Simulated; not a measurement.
**In_Sr-N_O (−1) in a 54-atom cell of SrO (Fm-3m)**

How does the lattice of SrO (Fm-3m) respond to In_Sr-N_O at charge −1, and which states lie at the filling edge? The model is a cell of 54 host atoms with 1 Sr and 1 O taken out and 1 In and 1 N put in.

Program: an electronic-structure code. Level of theory: plane-wave PAW DFT, r2SCAN; relaxation and single points of a defect supercell at fixed charge in a uniform background. Results are calculated unless marked as measured.

## 1. Starting point

The cell holds 54 atoms: 26 Sr, 26 O, 1 In and 1 N. Cell: a = 10.947 Å, b = 10.947 Å, c = 10.947 Å, α = 60.0°, β = 60.0°, γ = 60.0°. It derives from SrO (space group Fm-3m). Nearest the centre at fractional (0.417, 0.583, 0.583): In27 at 1.29 Å, N36 at 1.29 Å, O34 at 2.88 Å, O30 at 2.88 Å, Sr15 at 2.88 Å, Sr11 at 2.88 Å, O52 at 2.88 Å, O48 at 2.88 Å. The cell carries charge −1.

As a file:

```xyz
54
Lattice="0.0000 7.7404 7.7404 7.7404 0.0000 7.7404 7.7404 7.7404 0.0000" Properties=species:S:1:pos:R:3 pbc="T T T"
Sr    2.5801    2.5801    2.5801
O     0.0000    0.0000    0.0000
Sr    5.1603    5.1603    2.5801
O     2.5801    2.5801    0.0000
Sr    7.7404    7.7404    2.5801
O     5.1603    5.1603    0.0000
Sr    5.1603    2.5801    5.1603
O     2.5801    0.0000    2.5801
Sr    7.7404    5.1603    5.1603
O     5.1603    2.5801    2.5801
Sr   10.3205    7.7404    5.1603
O     7.7404    5.1603    2.5801
Sr    7.7404    2.5801    7.7404
O     5.1603    0.0000    5.1603
Sr   10.3205    5.1603    7.7404
O     7.7404    2.5801    5.1603
Sr   12.9007    7.7404    7.7404
O    10.3205    5.1603    5.1603
Sr    2.5801    5.1603    5.1603
O     0.0000    2.5801    2.5801
Sr    5.1603    7.7404    5.1603
O     2.5801    5.1603    2.5801
Sr    7.7404   10.3205    5.1603
O     5.1603    7.7404    2.5801
Sr    5.1603    5.1603    7.7404
O     2.5801    2.5801    5.1603
In    7.7404    7.7404    7.7404
O     5.1603    5.1603    5.1603
Sr   10.3205   10.3205    7.7404
O     7.7404    7.7404    5.1603
Sr    7.7404    5.1603   10.3205
O     5.1603    2.5801    7.7404
Sr   10.3205    7.7404   10.3205
O     7.7404    5.1603    7.7404
Sr   12.9007   10.3205   10.3205
N    10.3205    7.7404    7.7404
Sr    2.5801    7.7404    7.7404
O     0.0000    5.1603    5.1603
Sr    5.1603   10.3205    7.7404
O     2.5801    7.7404    5.1603
Sr    7.7404   12.9007    7.7404
O     5.1603   10.3205    5.1603
Sr    5.1603    7.7404   10.3205
O     2.5801    5.1603    7.7404
Sr    7.7404   10.3205   10.3205
O     5.1603    7.7404    7.7404
Sr   10.3205   12.9007   10.3205
O     7.7404   10.3205    7.7404
Sr    7.7404    7.7404   12.9007
O     5.1603    5.1603   10.3205
Sr   10.3205   10.3205   12.9007
O     7.7404    7.7404   10.3205
Sr   12.9007   12.9007   12.9007
O    10.3205   10.3205   10.3205
```

The host's dielectric constants go in as inputs: 3.86 for the electrons alone, 21.43 with the ions, computed on the host (DFPT, PBEsol, on the r2SCAN cell), and a cell off the functional's own equilibrium shifts the ionic part.

The cell's shortest repeat is 10.9 Å.

The total moment is held at 1 μB.

## 2. Geometry, r2SCAN

Random displacements of about 0.05 Å break the site symmetry at the start, so that the relaxation can reach a distorted minimum if there is one. Forces are taken at one point at (¼, ¼, ¼). The cell holds 1 electron more than the neutral one, with a uniform background that keeps it neutral on the whole. The electron count is odd, so at least one spin is unpaired; this run locks the moment at 1 μB.

qm1_M1.relax/input.yaml

```yaml
crystal:
  lattice:
    - [0.0, 2.58013597, 2.58013597]
    - [2.58013597, 0.0, 2.58013597]
    - [2.58013597, 2.58013597, 0.0]
  atoms:
    - { symbol: Sr, position: [0.5, 0.5, 0.5] }
    - { symbol: O, position: [0.0, 0.0, 0.0] }
  supercell: [3, 3, 3]
  defects:
    - { substitution: { at: 26, symbol: In } }
    - { substitution: { at: 35, symbol: "N" } }
total_charge: -1
basis:
  ecutwfc: 500
  xc_grid: 2
hamiltonian:
  xc: r2scan
  pseudopotentials: { kind: paw, paw: { folder: soft_1 } }
kpoints:
  mp_grid: { grid: [1, 1, 1], shift: [0.25, 0.25, 0.25] }
magnetization:
  spin_polarized: true
  initial_magnetization: 1
  spin_locking: { lock_magnetization: hard }
scf:
  occupations: { method: fixed }
  max_iter: 100
output:
  forces: true
  charged_corrections:
    epsilon: 3.86
    static_epsilon: 21.43
    defect_position: [0.416667, 0.583333, 0.583333]
relax:
  f_tol: 0.02
  max_steps: 80
  random_displacement: { amplitude: 0.05, seed: 302 }
checkpoint:
  write: "../qm1_M1.relax.run"
  compress: false
  write_wavefunctions: true
  write_every: 100000
```

The run is started by

```bash
dft run input.yaml --threads 4 --pin off --max-ram 15073MiB --backend cpu --events-out ev --progress --plain --runs-dir out
```

Numbers of over 12 decimals in the logs are rounded to 6 here.

Log:

```text
[... repeated set-up lines and file paths are left out, and long positions are rounded to six places ...]
Warning: This run holds its total moment fixed (magnetization.spin_locking.lock_magnetization: hard) and mixes its density by anderson or broyden (scf.mixing.algorithm, typed or taken by auto). [...]
Engine: dft, aarch64-unknown-linux-gnu
Pseudopotentials: kind: paw
Pseudopotential: Sr, paw, valence charge 10, recommended cutoff 500 eV (meta_gga), soft_1/Sr.paw
Pseudopotential: O, paw, valence charge 6, recommended cutoff 500 eV (meta_gga), soft_1/O.paw
Pseudopotential: In, paw, valence charge 13, recommended cutoff 500 eV (meta_gga), soft_1/In.paw
Pseudopotential: N, paw, valence charge 5, recommended cutoff 500 eV (meta_gga), soft_1/N.paw
Functional definition: r2SCAN
  parameter k0 = 0.174
  parameter k1 = 0.065
  parameter a1 = 4.9479
  exchange = r2scan_x(k0 = k0, k1 = k1, a1 = a1)
  correlation = r2scan_c
Crystal: 54 atoms, lattice volume = 927.516 Å³
Basis set: ecut = 500 eV, 23505 PW (Γ), exchange–correlation on 160×160×160 points (8 copies of the dense FFT grid, shifted against one another)
Bands: 272, of which v1, the nominal top of the filled ones, is band 218 counted from 1 (217 counted from 0)
Symmetry: 1 space group operations
k-points: 1
Non-local potential: Sr, projectors of the file, l = 0: 3, l = 1: 2, l = 2: 2
Non-local potential: O, projectors of the file, l = 0: 2, l = 1: 2, l = 2: 1
Non-local potential: In, projectors of the file, l = 0: 2, l = 1: 2, l = 2: 2, l = 3: 1
Non-local potential: N, projectors of the file, l = 0: 2, l = 1: 2, l = 2: 1
PAW form: soft (Blöchl's): semilocal exchange-correlation on the pseudo side does not see the compensation charge
PAW frozen core: Sr, regenerated for the run's functional (the file was generated under x = pbe(κ = 0.804, μ = 0.219515), c = pbe(β = 0.066725))
PAW frozen core: O, regenerated for the run's functional (the file was generated under x = pbe(κ = 0.804, μ = 0.219515), c = pbe(β = 0.066725))
PAW frozen core: In, regenerated for the run's functional (the file was generated under x = pbe(κ = 0.804, μ = 0.219515), c = pbe(β = 0.066725))
PAW frozen core: N, regenerated for the run's functional (the file was generated under x = pbe(κ = 0.804, μ = 0.219515), c = pbe(β = 0.066725))
PAW one-centre angular grid: Sr, 302 points (default); XC on 160 Gauss nodes
PAW one-centre angular grid: O, 302 points (default); XC on 160 Gauss nodes
PAW one-centre angular grid: In, 590 points (default); XC on 160 Gauss nodes
PAW one-centre angular grid: N, 302 points (default); XC on 160 Gauss nodes
Initial density: superposition of atomic densities (chi_scale 0.1, normalization cell, long waves kept (reshape's long-wave potential 0.14 eV rms))
Starting moments: Σ|m| = 1 μB on 54 of 54 sites
Initial wavefunctions: pseudopotential atomic-orbital guess
Functional: x = r2scan, c = r2scan; τ floored in thin density (d = 2e-4 eV/Å³)
SCF iter   1: F=—  HF=-113291.545845 eV  |F-HF|=—  |Δ(HF+E_count)|=         —  Δρ=4.12e-2 (↑4.12e-2 ↓4.06e-2)  dr2=6.38e1  dr2_τ=5.93e-1  dr2_m=9.16e-3  M=1.000 μB ∫|m|=1.016 μB  β_m=1.20  ethr=3.10e-3  ⟨swp⟩=12.0  Hψ=3265  notcnv=0  defer=106
preconditioner: auto → Resta (q_TF=auto, 2.405 Å⁻¹)  ε∞=3.2  [insulator: Δε(μ)=0.065 eV  Ē_g=15.946 eV  n_scr=228 (ndim 8)  ℏωp=23.9 eV  f_vac=0.000  ε∞_Penn≈3.2]
spin=Collinear: Resta preconditioning applied to the charge; magnetization (m = ρ↑ − ρ↓) channel mixes plain (no charge-response kernel on spin).
SCF iter   2: F=—  HF=-113285.487174 eV  |F-HF|=—  |Δ(HF+E_count)|=    6.06e0  Δρ=1.62e-2 (↑1.57e-2 ↓1.62e-2)  dr2=1.12e1  dr2_τ=2.33e-1  dr2_m=5.74e-2  M=1.000 μB ∫|m|=1.119 μB  β_m=1.20  ethr=3.10e-3  ⟨swp⟩=7.0  Hψ=1196  notcnv=0  defer=103  κ⁻¹=1.0e0(r=1)
SCF iter   3: F=—  HF=-113285.749449 eV  |F-HF|=—  |Δ(HF+E_count)|=   2.62e-1  Δρ=1.05e-2 (↑1.05e-2 ↓1.05e-2)  dr2=4.96e0  dr2_τ=3.86e-2  dr2_m=5.46e-3  M=1.000 μB ∫|m|=1.180 μB  β_m=1.20  ethr=2.58e-3  ⟨swp⟩=3.0  Hψ=681  notcnv=0  defer=103  κ⁻¹=3.5e-2(r=2)
SCF iter   4: F=—  HF=-113286.873826 eV  |F-HF|=—  |Δ(HF+E_count)|=    1.12e0  Δρ=5.04e-3 (↑4.76e-3 ↓5.04e-3)  dr2=9.67e-1  dr2_τ=8.73e-3  dr2_m=1.05e-2  M=1.000 μB ∫|m|=1.201 μB  β_m=1.20  ethr=1.14e-3  ⟨swp⟩=4.5  Hψ=878  notcnv=0  defer=104  κ⁻¹=1.1e-2(r=3)
SCF iter   5: F=—  HF=-113287.064716 eV  |F-HF|=—  |Δ(HF+E_count)|=   1.91e-1  Δρ=2.22e-3 (↑2.22e-3 ↓2.10e-3)  dr2=1.40e-1  dr2_τ=1.99e-3  dr2_m=1.97e-3  M=1.000 μB ∫|m|=1.194 μB  β_m=1.20  ethr=2.22e-4  ⟨swp⟩=5.0  Hψ=844  notcnv=0  defer=105  κ⁻¹=2.2e-3(r=4)
SCF iter   6: F=—  HF=-113287.091625 eV  |F-HF|=—  |Δ(HF+E_count)|=   2.69e-2  Δρ=1.34e-3 (↑1.31e-3 ↓1.34e-3)  dr2=5.01e-2  dr2_τ=7.19e-4  dr2_m=5.25e-4  M=1.000 μB ∫|m|=1.188 μB  β_m=1.20  ethr=3.22e-5  ⟨swp⟩=4.0  Hψ=607  notcnv=0  defer=105  κ⁻¹=6.3e-4(r=5)
SCF iter   7: F=—  HF=-113287.107362 eV  |F-HF|=—  |Δ(HF+E_count)|=   1.57e-2  Δρ=4.11e-4 (↑4.11e-4 ↓4.01e-4)  dr2=4.00e-3  dr2_τ=8.74e-5  dr2_m=3.77e-5  M=1.000 μB ∫|m|=1.187 μB  β_m=1.20  ethr=1.15e-5  ⟨swp⟩=5.0  Hψ=628  notcnv=0  defer=105  κ⁻¹=1.1e-4(r=6)
SCF iter   8: F=—  HF=-113287.111276 eV  |F-HF|=—  |Δ(HF+E_count)|=   3.91e-3  Δρ=2.01e-4 (↑2.01e-4 ↓2.01e-4)  dr2=9.80e-4  dr2_τ=1.96e-5  dr2_m=1.99e-6  M=1.000 μB ∫|m|=1.188 μB  β_m=1.20  ethr=9.19e-7  ⟨swp⟩=2.0  Hψ=713  notcnv=0  defer=105  κ⁻¹=1.3e-5(r=7)
SCF iter   9: F=—  HF=-113287.111779 eV  |F-HF|=—  |Δ(HF+E_count)|=   5.03e-4  Δρ=9.29e-5 (↑9.29e-5 ↓9.26e-5)  dr2=1.78e-4  dr2_τ=4.58e-6  dr2_m=8.36e-7  M=1.000 μB ∫|m|=1.188 μB  β_m=1.20  ethr=2.25e-7  ⟨swp⟩=2.0  Hψ=623  notcnv=0  defer=105  κ⁻¹=2.0e-6(r=8)
SCF iter  10: F=—  HF=-113287.111890 eV  |F-HF|=—  |Δ(HF+E_count)|=   1.11e-4  Δρ=3.21e-5 (↑3.07e-5 ↓3.21e-5)  dr2=1.53e-5  dr2_τ=6.06e-7  dr2_m=2.69e-7  M=1.000 μB ∫|m|=1.187 μB  β_m=1.20  ethr=4.08e-8  ⟨swp⟩=2.0  Hψ=735  notcnv=0  defer=105  κ⁻¹=5.0e-6(r=8)
SCF iter  11: F=-113287.111903 eV  HF=-113287.111900 eV  |F-HF|=3.45e-6  |Δ(HF+E_count)|=   9.22e-6  Δρ=1.94e-5 (↑1.94e-5 ↓1.83e-5)  dr2=6.15e-6  dr2_τ=1.78e-7  dr2_m=3.26e-8  M=1.000 μB ∫|m|=1.187 μB  ethr=2.30e-9  ⟨swp⟩=4.5  Hψ=1552  notcnv=0
SCF 1 converged in 11 iterations: F = -113287.111903 eV  dr2 = 6.15e-6
  greatest PAW one-centre occupation: 0.989 electrons in one spin orbital (limit 2), on the Sr atom at site 16 (counted from 0), in its partial waves of l = 0
relax step   1: F+E_penalty+E_count = -113287.11190305 eV  Δ(F+E_penalty+E_count) = +0.000e0 eV  max|allowed force component| = 1.137e0 eV/Å  Δτ_max = 0.0000 Å  (11 SCF iters, dr2 threshold 1.00e-5 eV, accepted)
[...]
SCF iter   4: F=—  HF=-113288.202400 eV  |F-HF|=—  |Δ(HF+E_count)|=   1.81e-5  Δρ=4.17e-5 (↑4.09e-5 ↓4.17e-5)  dr2=5.43e-5  dr2_τ=8.43e-7  dr2_m=3.41e-7  M=1.000 μB ∫|m|=1.187 μB  β_m=1.20  ethr=1.60e-7  ⟨swp⟩=3.0  Hψ=798  notcnv=0  defer=102  κ⁻¹=8.6e-4(r=3)
SCF iter   5: F=—  HF=-113288.204099 eV  |F-HF|=—  |Δ(HF+E_count)|=   1.70e-3  Δρ=2.40e-5 (↑2.40e-5 ↓2.39e-5)  dr2=1.99e-5  dr2_τ=2.27e-7  dr2_m=5.04e-8  M=1.000 μB ∫|m|=1.187 μB  β_m=1.20  ethr=1.25e-8  ⟨swp⟩=2.0  Hψ=618  notcnv=0  defer=102  κ⁻¹=4.3e-4(r=4)
SCF iter   6: F=—  HF=-113288.204102 eV  |F-HF|=—  |Δ(HF+E_count)|=   2.70e-6  Δρ=1.02e-5 (↑1.02e-5 ↓9.60e-6)  dr2=2.83e-6  dr2_τ=5.21e-8  dr2_m=4.40e-8  M=1.000 μB ∫|m|=1.187 μB  β_m=1.20  ethr=4.58e-9  ⟨swp⟩=2.0  Hψ=618  notcnv=0  defer=102  κ⁻¹=9.0e-5(r=5)
SCF iter   7: F=—  HF=-113288.204102 eV  |F-HF|=—  |Δ(HF+E_count)|=   7.67e-7  Δρ=4.48e-6 (↑4.47e-6 ↓4.48e-6)  dr2=3.93e-7  dr2_τ=1.10e-8  dr2_m=3.82e-9  M=1.000 μB ∫|m|=1.187 μB  β_m=1.20  ethr=6.51e-10  ⟨swp⟩=3.0  Hψ=965  notcnv=0  defer=102  κ⁻¹=1.8e-5(r=6)
SCF iter   8: F=—  HF=-113288.204103 eV  |F-HF|=—  |Δ(HF+E_count)|=   1.83e-7  Δρ=2.78e-6 (↑2.77e-6 ↓2.78e-6)  dr2=1.46e-7  dr2_τ=3.79e-9  dr2_m=3.62e-10  M=1.000 μB ∫|m|=1.187 μB  β_m=1.20  ethr=2.30e-11  ⟨swp⟩=4.0  Hψ=1585  notcnv=0  κ⁻¹=2.7e-6(r=7)
SCF iter   9: F=-113288.204103 eV  HF=-113288.204103 eV  |F-HF|=6.53e-9  |Δ(HF+E_count)|=   8.70e-8  Δρ=7.76e-7 (↑7.43e-7 ↓7.76e-7)  dr2=1.27e-8  dr2_τ=2.78e-10  dr2_m=2.96e-10  M=1.000 μB ∫|m|=1.187 μB  ethr=2.30e-11  ⟨swp⟩=3.5  Hψ=1501  notcnv=0
SCF 24 converged in 9 iterations: F = -113288.204103 eV  dr2 = 1.27e-8
relax step  24: F+E_penalty+E_count = -113288.20410267 eV  Δ(F+E_penalty+E_count) = -1.927e-4 eV  max|allowed force component| = 4.376e-3 eV/Å  Δτ_max = 0.0123 Å  (9 SCF iters, accepted)
NSCF: frozen V_eff on 1 k-points
the band table was solved once a step of the walk had ended and its energy, with any forces and stress, was formed, with the checks that follow a solve (2780 applications of the Hamiltonian). They found nothing against the state; [...]
iter 1 solved again at ethr=2.94e-12 eV; its pass at ethr=3.10e-3 eV (dr2=1.28e-8 eV) is discarded
SCF iter   1: F=—  HF=-113288.204103 eV  |F-HF|=—  |Δ(HF+E_count)|=         —  Δρ=7.75e-7 (↑7.42e-7 ↓7.75e-7)  dr2=1.26e-8  dr2_τ=2.76e-10  dr2_m=2.97e-10  M=1.000 μB ∫|m|=1.187 μB  β_m=1.20  ethr=2.94e-12  ⟨swp⟩=2.0  Hψ=1771  notcnv=0
SCF iter   2: F=-113288.204103 eV  HF=-113288.204103 eV  |F-HF|=4.31e-9  |Δ(HF+E_count)|=   3.54e-9  Δρ=5.49e-7 (↑5.49e-7 ↓5.49e-7)  dr2=7.32e-9  dr2_τ=1.31e-10  dr2_m=1.59e-11  M=1.000 μB ∫|m|=1.187 μB  ethr=2.91e-12  ⟨swp⟩=3.0  Hψ=1044  notcnv=0
SCF 25 converged in 2 iterations: F = -113288.204103 eV  dr2 = 7.32e-9
NSCF: frozen V_eff on 1 k-points
the band table was solved once a step of the walk had ended and its energy, with any forces and stress, was formed, with the checks that follow a solve (1918 applications of the Hamiltonian). They found nothing against the state; [...]
SCF converged after 2 iterations
Stability not checked: this state was not tested for a lower state beside it, because the mixer in use, unlike msr1, does not test its closes by its own steps (another_mixer; see scf.mixing.algorithm and scf.lower_state_search)
Magnetization: 1.0000 μB (218.0000 up, 217.0000 down)
Absolute magnetization: 1.1845 μB (∫|ρ↑−ρ↓|, with the PAW one-centre terms)
Spin contamination: 0.0055 ħ² per cell (⟨S²⟩ above its minimum at these occupations)
Per-site moments (μB) at R_I (Å): [(3.573762566977893e-5, 1.056694), (0.00766274, 1.052747), (3.231216800116172e-5, 1.060519), [... 51 left out ...]
Free energy (F): -113288.204103 eV
Harris-Foulkes:  -113288.204103 eV  (|F-HF|=4.31e-9)
Internal energy: -113288.204103 eV  (E = F + TS)
E sigma→0 (E₀):  -113288.204103 eV
Fermi energy:    9.644432 (↑ 9.644432, ↓ 8.444617) eV
--- Per-component energies (eV) ---
  E_band       = -1875.618856
  E_kinetic    = 10904.866846
  E_local      = -24321.766728  (includes V_loc(G=0)·N_el)
  E_nonlocal   = 7757.858309
  E_hartree    = 6658.871257
  E_xc         = -6389.922524
  E_vxc        = -7362.284487  (∫ρ·V_xc dr)
  E_paw        = -79147.858372  (= ΣΔE_a)
  E_vpaw       = -2595.317490  (= ΣTr[D̂ρ^β])
  E_aug_tail   = 0.007016  (compensation charges beyond the density's cutoff)
  E_vtau       = 423.275325  (kinetic-family band-sum trace: ∫τ·v_τ [+ j·A + Jᵃ·Aᵃ] dr)
  E_ewald      = -28746.568481
  E_core_change = -3.691426  (= ΣΔE_core)
  E_smearing   = -0.000000  (= −TS)
  E_closure    = -0.000000  (closes the sum)
  E_deformation_potential = -18.459938  (in the stress; not in F)
  Σ components = -113288.204103   (vs F -113288.204103, Δ=0.00e0)
--- Forces (eV/Å), atoms counted from 1 ---
  atom   1  Sr     0.00031190    -0.00008269    -0.00009109
  atom   2  O      0.00069973     0.00053445    -0.00009494
  [... 8 atoms left out ...]
  atom  11  Sr    -0.00040937    -0.00056044     0.00027227
  [... 3 atoms left out ...]
  atom  15  Sr    -0.00013736    -0.00117855    -0.00024024
  [... 11 atoms left out ...]
  atom  27  In    -0.00215444    -0.00357921     0.00040964
  [... 1 atom left out ...]
  atom  29  Sr    -0.00024682    -0.00040795     0.00036564
  atom  30  O     -0.00084761    -0.00130070     0.00139555
  [... 2 atoms left out ...]
  atom  33  Sr    -0.00017562     0.00017341     0.00025443
  atom  34  O     -0.00017930     0.00434807    -0.00123309
  [... 1 atom left out ...]
  atom  36  N      0.00381047     0.00092229    -0.00022988
  [... 11 atoms left out ...]
  atom  48  O      0.00024213    -0.00121119     0.00113805
  [... 3 atoms left out ...]
  atom  52  O      0.00062647     0.00059042    -0.00360755
  [... 2 atoms left out ...]
  max |Σ_I F_I| component: 1.64e-2 eV/Å
--- Charged-cell corrections in eV (Makov–Payne, q = -1.000 e, ε = 21.430) ---
  F (periodic)     = -113288.204103  (uncorrected; the corrections below are reported, never added to it)
  E_corr1          = +0.099502  (monopole, q²α_M/2εL)
  F Makov-Payne    = -113288.104601  (F + E_corr1; no measured alignment; for a localised charge, not one spread in a band: unchecked)
  no potential alignment in this run, which stands beside a crystal: run the host's input off dft write-host-input, and read the two finished runs by dft place-levels (neither reads a slab, a wire or a sheet, whose cell leaves a vacuum)
--- Band table (eV) ---
  k-point 0 ↑: bands = ["-25.9287", "-25.8881", "-25.8652", "-25.8605", [... 264 left out ...] "15.5352", "15.5436", "15.5720", "15.7282"]
  k-point 0 ↓: bands = ["-25.9284", "-25.8881", "-25.8647", "-25.8606", [... 264 left out ...] "15.5430", "15.5476", "15.5830", "15.7542"]
--- Relaxed structure (24 steps of the walk, 19 accepted, 0 SCFs on fresh bases) ---
  F+E_penalty+E_count = -113288.20410267 eV   max|allowed force component| = 4.376e-3 eV/Å
  atoms:
    - { symbol: Sr, position: [0.164934, 0.167488, 0.167179] }
    - { symbol: O, position: [0.008281, -0.003891, -0.004780] }
    [... 8 atoms left out ...]
    - { symbol: Sr, position: [0.161656, 0.499764, 0.837380] }
    [... 3 atoms left out ...]
    - { symbol: Sr, position: [0.161874, 0.837494, 0.499305] }
    [... 11 atoms left out ...]
    - { symbol: In, position: [0.464282, 0.520839, 0.521826] }
    [... 1 atom left out ...]
    - { symbol: Sr, position: [0.502150, 0.497118, 0.833599] }
    - { symbol: O, position: [0.328458, 0.334955, 0.669012] }
    [... 2 atoms left out ...]
    - { symbol: Sr, position: [0.502281, 0.833754, 0.496673] }
    - { symbol: O, position: [0.327928, 0.669785, 0.334036] }
    [... 1 atom left out ...]
    - { symbol: N, position: [0.337904, 0.659540, 0.659362] }
    [... 11 atoms left out ...]
    - { symbol: O, position: [0.675947, 0.322763, 0.678876] }
    [... 3 atoms left out ...]
    - { symbol: O, position: [0.676573, 0.679605, 0.321920] }
    [... 2 atoms left out ...]
```

The job ended after 16 min (4 threads of Arm Neoverse V2, shared host; peak memory 4 GiB).

The steps of the relaxation (22 of 24):

```csv
step,energy less that of the first step (eV),largest force component (eV/Å)
1,0.0000,1.1368
2,-0.0827,1.5533
3,-0.8422,0.8018
4,-1.0236,0.6718
5,-1.0770,0.2577
6,-1.0852,0.1840
8,-1.0881,0.0294
9,-1.0882,0.0106
10,-1.0883,0.0075
11,-1.0883,0.0082
12,-1.0885,0.0136
13,-1.0875,0.0492
14,-1.0890,0.0173
15,-1.0874,0.0723
16,-1.0897,0.0225
17,-1.0900,0.0684
19,-1.0900,0.0684
20,-1.0900,0.0231
21,-1.0911,0.0416
22,-1.0920,0.0241
23,-1.0879,0.0859
24,-1.0922,0.0044
```

Relaxation steps 13, 15, 18, 20, 23 were tried and not accepted.

The atoms that moved most (Å, from the sites as typed, ahead of the random displacement, the mean shift of all atoms taken out):

| atom | dx | dy | dz | length |
| --- | --- | --- | --- | --- |
| In27 | 0.325 | -0.105 | -0.116 | 0.360 |
| O46 | -0.255 | 0.000 | -0.001 | 0.255 |
| O52 | 0.006 | -0.009 | 0.176 | 0.176 |
| O48 | 0.007 | 0.169 | -0.011 | 0.169 |
| N36 | -0.117 | -0.019 | -0.021 | 0.121 |
| Sr43 | 0.053 | -0.003 | -0.069 | 0.087 |
| Sr39 | 0.052 | -0.068 | -0.004 | 0.086 |
| O2 | -0.073 | 0.030 | 0.033 | 0.085 |

The largest force component ends at 0.0044 eV/Å, within the tolerance of 0.02 eV/Å. The energy fell by 1.09 eV, counted from the randomly displaced start.

The atoms nearest to the centre after the run:

```
atom  distance (Å)
In27         0.973
 N36         1.179
Sr29         2.892
Sr33         2.893
 O30         2.894
 O34         2.904
Sr11         2.934
Sr15         2.935
```

[end of part 1 of 2]

[Logs are printed without paths, hosts, clocks, repeated set-up lines and the standing remarks that a program may print on its own settings, such as how far it seeks lower states.]

[Hosts, paths, dates, database ids (printed as entryN), source tags and the programs' standing remarks are cut or masked in the printed files.]

[A defect's name tells the site on which it was built; relaxed atoms can leave that site.]

[For some hosts the program warned that the k-mesh of the response run may be too coarse for force constants and the static dielectric constant; such warnings are not shown here.]
